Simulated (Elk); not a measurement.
**Collinear magnetic orders of CrBr2 with Elk**

A self-consistent run ends on one state, which hangs on the start. Several orders of CrBr2 are started in Elk and their energies compared.

Program: Elk 11.2.3 (patched build). Level of theory: PBE with U = 3.50 eV on Cr d; all-electron APW+lo, Dirac cores, scalar-relativistic bands. Results are calculated unless marked as measured.

**1. Set-up**

The structure is monoclinic, space group C2/m (No. 12). The conventional cell has a = 7.489 Å, b = 3.662 Å, c = 6.507 Å, α = 90.00°, β = 96.41°, γ = 90.00°. Nearest to Cr lie 6 Br at 2.55 to 3.20 Å. Nearest to Br lie 3 Cr at 2.55 to 3.20 Å. Farther neighbours and most contacts between anions are not listed.

The cell comes from a database of computed structures and need not be the stable phase.

**2. Start 1: ferro +**

Parallel moments need no larger cell; this start tests for a ferromagnetic state only. A Hubbard U of customary size acts on the open shell; it was not fitted to this crystal.

The last three numbers of an atom's line are a seed field in its sphere. It points against the wanted moment and shrinks by the factor reducebf each loop.

Input file elk.in:

```
tasks
  0

xctype
  20

rgkmax
  7.0

nempty
  8

swidth
  0.001837

reducebf
  0.6

epsengy
  1e-05

maxscl
  100

lmaxi
  3

spinpol
  .true.

sppath
  './'

avec
  7.07639883738 -3.46019246913 0.00000000000
  7.07639883738 3.46019246913 0.00000000000
  -1.37354176451 0.00000000000 12.21886707662

atoms
  2
  'Cr.in'
  1
  0.0000000000 0.0000000000 0.0000000000   0.000000 0.000000 -0.300000
  'Br.in'
  2
  0.6457740000 0.6457740000 0.2332280000   0.000000 0.000000 0.000000
  0.3542260000 0.3542260000 0.7667720000   0.000000 0.000000 0.000000

ngridk
  10 10 6

dft+u
  1 1
  1 2 0.128623 0.000000
```

Command:

```bash
OMP_NUM_THREADS=4 elk
```

Numbers of over 12 decimals in the logs are rounded to 6 here.

The program printed:

```text
Warning(init1): few empty states an atom for a second variation :    8.000000000
 they are its basis, with spin, DFT+U, afieldc (12 by default), in Hartree-Fock and RDMFT; 30 and more for pressures
Warning(gndstate): forces or DFT+U at lmaxo under 8 : 6
  [figures from our tests cut]: type lmaxo 8 and lmaxapw 10

--- INFO.OUT ---
┌─────────────────────────┐
│ Elk code version 11.2.3 │
└─────────────────────────┘

All units are atomic (Hartree, Bohr, etc.)

┌─────────────────────────────────────────────────┐
│ Ground-state run starting from atomic densities │
└─────────────────────────────────────────────────┘

Lattice vectors :
   7.076398837      -3.460192469       0.000000000
   7.076398837       3.460192469       0.000000000
  -1.373541765       0.000000000       12.21886708

Reciprocal lattice vectors :
  0.4439535879     -0.9079242503      0.4990551012E-01
  0.4439535879      0.9079242503      0.4990551012E-01
  -0.000000000       0.000000000      0.5142199574

Unit cell volume      :    598.3750752
Brillouin zone volume :   0.4145396821

Muffin-tin inner radius fraction :   0.1000000000E-01

Nuclei treated as point charges

Species : 1 (Cr)
 parameters loaded from : Cr.in
 name : chromium
 nuclear charge    :   -24.00000000
 electronic charge :    24.00000000
 atomic mass :    94783.09202
 muffin-tin radius :    2.379756054
 number of radial points in muffin-tin :    993
 inner part over the whole radius :   0.9882574539E-02
 number on inner part of muffin-tin    :    699
 approximate nuclear radius :   0.6987106690E-04
 number of mesh points to nuclear radius :    328
 atomic positions (lattice), magnetic fields (Cartesian) :
  1 :   0.00000000  0.00000000  0.00000000    0.00000000  0.00000000 -0.30000000

Species : 2 (Br)
 parameters loaded from : Br.in
 name : bromine
 nuclear charge    :   -35.00000000
 electronic charge :    35.00000000
 atomic mass :    145656.0816
 muffin-tin radius :    2.379756054
 number of radial points in muffin-tin :    993
 inner part over the whole radius :   0.9958642376E-02
 number on inner part of muffin-tin    :    703
 approximate nuclear radius :   0.7858070945E-04
 number of mesh points to nuclear radius :    344
 atomic positions (lattice), magnetic fields (Cartesian) :
  1 :  -0.35422600 -0.35422600  0.23322800    0.00000000  0.00000000  0.00000000
  2 :   0.35422600  0.35422600 -0.23322800    0.00000000  0.00000000  0.00000000

Total number of atoms per unit cell :    3
Total muffin-tin volume :    169.3585728
 ratio of muffin-tin to unit cell volume :   0.2830307943

Spin treatment :
 spin-polarised
 global magnetic field (Cartesian) :    0.000000000       0.000000000       0.000000000
 collinear magnetisation in z-direction

Number of Bravais lattice symmetries :    4
Number of crystal symmetries         :    4
Crystal has inversion symmetry
Real symmetric eigensolver will be used

k-point grid :     10    10     6
k-point offset :    0.000000000       0.000000000       0.000000000
k-point set is reduced with full crystal symmetry group
Total number of k-points :      172

Muffin-tin radius times maximum |G+k| :    7.000000000
 using average radius
Maximum |G+k| for APW functions       :    2.941477967
Maximum (1/2)|G+k|²                   :    4.326146314
Maximum |G| for potential and density :    12.00000000
Constant for pseudocharge density :    7
 order of it for each species :   14  14
 order of it for pair densities of each species (exact exchange by exxq0 0: 14) :   10  10
Radial integration step length :    1

G-vector grid sizes :     32    32    48
Number of G-vectors :    17395

Maximum angular momentum used for
 APW functions            :    8
 outer part of muffin-tin :    6
 inner part of muffin-tin :    3

Total nuclear charge    :   -94.00000000
Total core charge       :    46.00000000
Total valence charge    :    48.00000000
Total excess charge     :    0.000000000
Total electronic charge :    94.00000000

Effective Wigner radius, rₛ :    1.149703034

Number of empty states         :     24
Total number of valence states :     98
Total number of core states    :     46

Third-order local-orbitals added for an l without core states : T
Total number of local-orbitals :     63

Exchange-correlation functional :     20     0     0
 Perdew-Burke-Ernzerhof, Phys. Rev. Lett. 77, 3865 (1996)
 gradient requirement :    1
 generalised gradient approximation (GGA)

DFT+U calculation
 fully localised limit (FLL)
 see Phys. Rev. B 52, R5467 (1995)
 species : 1 (Cr), l = 2, U =   0.12862300, J =   0.00000000

Smearing type :    3
 Fermi-Dirac
Smearing width :   0.1837000000E-02
Effective electronic temperature (K) :    580.0787206

Mixing type :    3
 Broyden mixing, J. Phys. A: Math. Gen. 17, L317 (1984)

Kohn-Sham potential initialised from atomic data

┌──────────────────────────────┐
│ Self-consistent loop started │
└──────────────────────────────┘

┌─────────────────┐
│ Loop number : 1 │
└─────────────────┘

Energies :
 Fermi                       :     0.67549069182131E-01
 sum of occupied eigenvalues :     -3657.0837955117
 electron kinetic            :      6405.1295072939
 core electron kinetic       :      5835.0427160862
 Coulomb                     :     -12436.686279475
 Coulomb potential           :     -9756.8669858522
 nuclear-nuclear             :     -673.55868989450
 electron-nuclear            :     -13782.043325784
 Hartree                     :      2018.9157362032
 Madelung                    :     -7558.2527865493
 xc potential                :     -305.20085743602
 xc effective B-field        :    -0.216347
 external B-field            :      0.000000
 exchange                    :     -228.61929607443
 correlation                 :     -4.478795
 DFT+U                       :     0.171625
 electron entropic           :    -0.58604626027394E-03
 total energy                :     -6264.4838243642
 (external B-field energy excluded from total)

Density of states at Fermi energy :    49.46620831
 (states/Hartree/unit cell)

Estimated indirect band gap :   0.2007732531E-03
 from k-point 29 to k-point 171
Estimated direct band gap   :   0.3249568160E-02
 at k-point 66

Charges :
 core                        :    46.00000000
 valence                     :    48.00000000
 interstitial                :    4.871599406
 muffin-tins (core leakage)
  species : 1 (Cr)
   atom 1                    :    22.01223755     ( -0.2229966309E-06)
  species : 2 (Br)
   atom 1                    :    33.55808152     (  0.2635938193E-04)
   atom 2                    :    33.55808152     (  0.2635938193E-04)
 total in muffin-tins        :    89.12840059
 total calculated charge     :    94.00013026
 total charge                :    94.00000000
 error                       :   0.1302569686E-03

Moments :
 interstitial                :   0.5466483020
 muffin-tins
  species : 1 (Cr)
   atom 1                    :    3.237788001
  species : 2 (Br)
   atom 1                    :   0.5432754673E-01
   atom 2                    :   0.5432754673E-01
 total in muffin-tins        :    3.346443095
 total moment                :    3.893091397

┌─────────────────┐
│ Loop number : 2 │
└─────────────────┘

Energies :
 Fermi                       :     0.61863206835267E-01
 sum of occupied eigenvalues :     -3657.1795917155
 electron kinetic            :      6401.0448437369
 core electron kinetic       :      5832.1028374502
 Coulomb                     :     -12437.401359961
 Coulomb potential           :     -9756.1130179523
 nuclear-nuclear             :     -673.55868989450
 electron-nuclear            :     -13784.239587807
 Hartree                     :      2020.3969177405
 Madelung                    :     -7559.3448509848
 xc potential                :     -301.91264491933
 xc effective B-field        :    -0.242498
 external B-field            :      0.000000
 exchange                    :     -228.72330559979
 correlation                 :     -4.476909
 DFT+U                       :     0.189281
 electron entropic           :    -0.16411258543976E-07
 total energy                :     -6269.3674495819
 (external B-field energy excluded from total)

Density of states at Fermi energy :   0.4016484143E-03
 (states/Hartree/unit cell)

Estimated indirect band gap :   0.3760693682E-01
 from k-point 172 to k-point 1
Estimated direct band gap   :   0.5264238873E-01
 at k-point 1

Charges :
 core                        :    46.00000000
 valence                     :    48.00000000
 interstitial                :    4.785719960
 muffin-tins (core leakage)
  species : 1 (Cr)
   atom 1                    :    22.06138438     ( -0.2229968690E-06)
  species : 2 (Br)
   atom 1                    :    33.57644783     (  0.2636437726E-04)
   atom 2                    :    33.57644783     (  0.2636437726E-04)
 total in muffin-tins        :    89.21428004
 total calculated charge     :    94.00014436
 total charge                :    94.00000000
 error                       :   0.1443648039E-03

Moments :
 interstitial                :   0.4875074337
 muffin-tins
  species : 1 (Cr)
   atom 1                    :    3.428605366
  species : 2 (Br)
   atom 1                    :   0.4172493324E-01
   atom 2                    :   0.4172493324E-01
 total in muffin-tins        :    3.512055232
 total moment                :    3.999562666

RMS change in Kohn-Sham potential (target) :    4.100473957     (  0.1000000000E-05)
Absolute change in total energy (target)   :    4.883625218     (  0.1000000000E-04)

[... loops 3 to 27 left out ...]

┌──────────────────┐
│ Loop number : 28 │
└──────────────────┘

Energies :
 Fermi                       :     0.92519447890751E-01
 sum of occupied eigenvalues :     -3648.7522954461
 electron kinetic            :      6408.1401180134
 core electron kinetic       :      5834.4089290902
 Coulomb                     :     -12439.067177848
 Coulomb potential           :     -9753.1980151531
 nuclear-nuclear             :     -673.55868989450
 electron-nuclear            :     -13790.375981517
 Hartree                     :      2024.8674935632
 Madelung                    :     -7562.4681702716
 xc potential                :     -303.41912453498
 xc effective B-field        :    -0.275275
 external B-field            :      0.000000
 exchange                    :     -229.00358630085
 correlation                 :     -4.478947
 DFT+U                       :     0.213634
 electron entropic           :    -0.96537865439085E-11
 total energy                :     -6264.1959593542
 (external B-field energy excluded from total)

Density of states at Fermi energy :   0.1280793117E-06
 (states/Hartree/unit cell)

Estimated indirect band gap :   0.7310172769E-01
 from k-point 142 to k-point 156
Estimated direct band gap   :   0.7821791410E-01
 at k-point 156

Charges :
 core                        :    46.00000000
 valence                     :    48.00000000
 interstitial                :    4.605827595
 muffin-tins (core leakage)
  species : 1 (Cr)
   atom 1                    :    22.43527912     ( -0.2229975919E-06)
  species : 2 (Br)
   atom 1                    :    33.47944664     (  0.2647064870E-04)
   atom 2                    :    33.47944664     (  0.2647064870E-04)
 total in muffin-tins        :    89.39417241
 total calculated charge     :    94.00035110
 total charge                :    94.00000000
 error                       :   0.3511027668E-03

Moments :
 interstitial                :   0.3572249672
 muffin-tins
  species : 1 (Cr)
   atom 1                    :    3.704273455
  species : 2 (Br)
   atom 1                    :  -0.3089832058E-01
   atom 2                    :  -0.3089832058E-01
 total in muffin-tins        :    3.642476814
 total moment                :    3.999701781

RMS change in Kohn-Sham potential (target) :   0.9568140898E-06 (  0.1000000000E-05)
Absolute change in total energy (target)   :   0.2332514669E-05 (  0.1000000000E-04)

Convergence targets achieved

┌──────────────────┐
│ Loop number : 29 │
└──────────────────┘

Energies :
 Fermi                       :     0.92519189563369E-01
 sum of occupied eigenvalues :     -3648.7522928665
 electron kinetic            :      6408.1401196027
 core electron kinetic       :      5834.4089303092
 Coulomb                     :     -12439.067180568
 Coulomb potential           :     -9753.1980127179
 nuclear-nuclear             :     -673.55868989450
 electron-nuclear            :     -13790.375989602
 Hartree                     :      2024.8674989286
 Madelung                    :     -7562.4681742088
 xc potential                :     -303.41912488037
 xc effective B-field        :    -0.275275
 external B-field            :      0.000000
 exchange                    :     -229.00358657004
 correlation                 :     -4.478947
 DFT+U                       :     0.213634
 electron entropic           :    -0.96544689919898E-11
 total energy                :     -6264.1959607187
 (external B-field energy excluded from total)

Density of states at Fermi energy :   0.1280883934E-06
 (states/Hartree/unit cell)

Estimated indirect band gap :   0.7310231405E-01
 from k-point 142 to k-point 156
Estimated direct band gap   :   0.7821832893E-01
 at k-point 156

Charges :
 core                        :    46.00000000
 valence                     :    48.00000000
 interstitial                :    4.605827600
 muffin-tins (core leakage)
  species : 1 (Cr)
   atom 1                    :    22.43527971     ( -0.2229970804E-06)
  species : 2 (Br)
   atom 1                    :    33.47944635     (  0.2647064749E-04)
   atom 2                    :    33.47944635     (  0.2647064749E-04)
 total in muffin-tins        :    89.39417240
 total calculated charge     :    94.00035111
 total charge                :    94.00000000
 error                       :   0.3511109961E-03

Moments :
 interstitial                :   0.3572242688
 muffin-tins
  species : 1 (Cr)
   atom 1                    :    3.704274386
  species : 2 (Br)
   atom 1                    :  -0.3089843331E-01
   atom 2                    :  -0.3089843331E-01
 total in muffin-tins        :    3.642477519
 total moment                :    3.999701788

┌──────────────────────────────┐
│ Self-consistent loop stopped │
└──────────────────────────────┘

Warning : forces or DFT+U at lmaxo under 8 : 6

Wrote STATE.OUT
```

It took 15 min on 4 threads of Arm Neoverse V1, shared host; peak memory 0.44 GiB.

Spin moment in the muffin-tin sphere by atom:

```csv
atom,spin moment in the muffin-tin sphere (μB)
Cr1,3.70
Br2,-0.03
Br3,-0.03
```

Read from the output:

* density of states at the Fermi level: 4.71e-9 states/eV/cell
* moment between the spheres: 0.3572 μB
* magnetization: 4.000 μB
* final state: ferromagnetic

After 29 cycles the largest moment stands at 3.70 μB.

[end of part 1 of 2]

[Logs and program files are shortened in this print: banners, set-up blocks, solver, clock and traceback lines can be left out without a mark of their own.]

[Logs are printed without paths, hosts, clocks, repeated set-up lines and the standing remarks that a program may print on its own settings, such as how far it seeks lower states.]

[Hosts, paths, dates, database ids (printed as entryN), source tags and the programs' standing remarks are cut or masked in the printed files.]

[Where a cell is said to come from a database of computed structures, the database is the Materials Project.]
